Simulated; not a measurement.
# InSe (R3m): mode 9 E against volume, fitted and tested on a withheld row

The database entry behind the starting cell differs from later determinations by our own check (c about 1.5 % long), so it need not match the best structure at ambient conditions.

System: InSe (R3m), 2 Se and 2 In in the cell. From the study “InSe (R3m): zone-centre modes under pressure”.

Method: DFT LDA, scalar-relativistic, plane waves, PAW; PAW set soft_1. Settings shared by all rows: cutoff 420 eV, 12×12×12 k-mesh. These are harmonic frequencies at zero temperature: anharmonic shifts, linewidths and thermal expansion are left out. The PAW files were made for PBE; the program adapts parts of them to the functional of the run, but their partial waves stay those of PBE, an approximation that was not tested in this session. Only the zone centre was solved, so an instability at another wavevector cannot show here.

Each mode is tracked from rest by its pattern, and modes that stay within 0.3 cm⁻¹ of each other stand once; shape and atoms are relaxed in each cell where symmetry leaves them free.

The table, with one value held back:

| volume (Å³/atom) | mode 9 E (cm⁻¹) |
| --- | --- |
| 25.006 | 194.10 |
| 25.562 | 190.35 |
| 26.118 | 186.82 |
| 26.674 | 183.59 |
| 27.229 | 180.74 |
| 27.507 | 179.48 |
| 27.785 | 178.37 |
| 28.341 | 176.50 |
| 28.896 | ? |
| 29.452 | 174.45 |

**Question.** Fit the rows given and predict the mode 9 E at volume = 28.896 Å³/atom.

**Law.** A mode obeys ln ω = const − γ ln V where its Grüneisen parameter γ is constant; over this range γ drifts, so a cubic in u = ln(V/27.507) is fitted. In symbols, ln ω = c0 + c1 u + c2 u² + c3 u³, with mode 9 E in cm⁻¹.

**Fit.** Least squares on 9 rows gives c0 = 5.19017, c1 = -0.65734, c2 = 2.7558 and c3 = 10.9245.

| volume (Å³/atom) | ln ω | computed | fit | computed − fit |
| --- | --- | --- | --- | --- |
| 25.006 | 5.2684 | 194.10 | 194.107 | -0.007 |
| 25.562 | 5.2489 | 190.35 | 190.354 | -0.004 |
| 26.118 | 5.2301 | 186.82 | 186.813 | 0.007 |
| 26.674 | 5.2127 | 183.59 | 183.584 | 0.006 |
| 27.229 | 5.1971 | 180.74 | 180.751 | -0.011 |
| 27.507 | 5.1901 | 179.48 | 179.499 | -0.019 |
| 27.785 | 5.1839 | 178.37 | 178.368 | 0.002 |
| 28.341 | 5.1733 | 176.50 | 176.494 | 0.006 |
| 29.452 | 5.1616 | 174.45 | 174.445 | 0.005 |

At u = 0 the slope gives γ = −c1 = 0.657, and γ changes by −2 c2 = -5.51 per unit of ln V.

**Prediction.** At volume = 28.896 Å³/atom, the fit gives ln ω = 5.1658, so the law predicts 175.174 cm⁻¹. The computed value is 175.20 cm⁻¹, 0.026 above the prediction (under 0.1 % of it). The row lies between fitted rows, so this is an interpolation.

Wall times in the study that this comes from, which may hold more runs than are used here (LDA, InSe, 4 atoms, k-mesh 12×12×12, cutoff 420 eV), all on 4 threads of AMD EPYC 9R45 (Zen 5), shared host:

| run | runs | wall time |
| --- | --- | --- |
| cell relaxation | 11 | 17 to 40 s each |
| DFPT phonons | 10 | 4.4 to 5.2 min each |

[Hosts, paths, dates, database ids (printed as entryN), source tags and the programs' standing remarks are cut or masked in the printed files.]
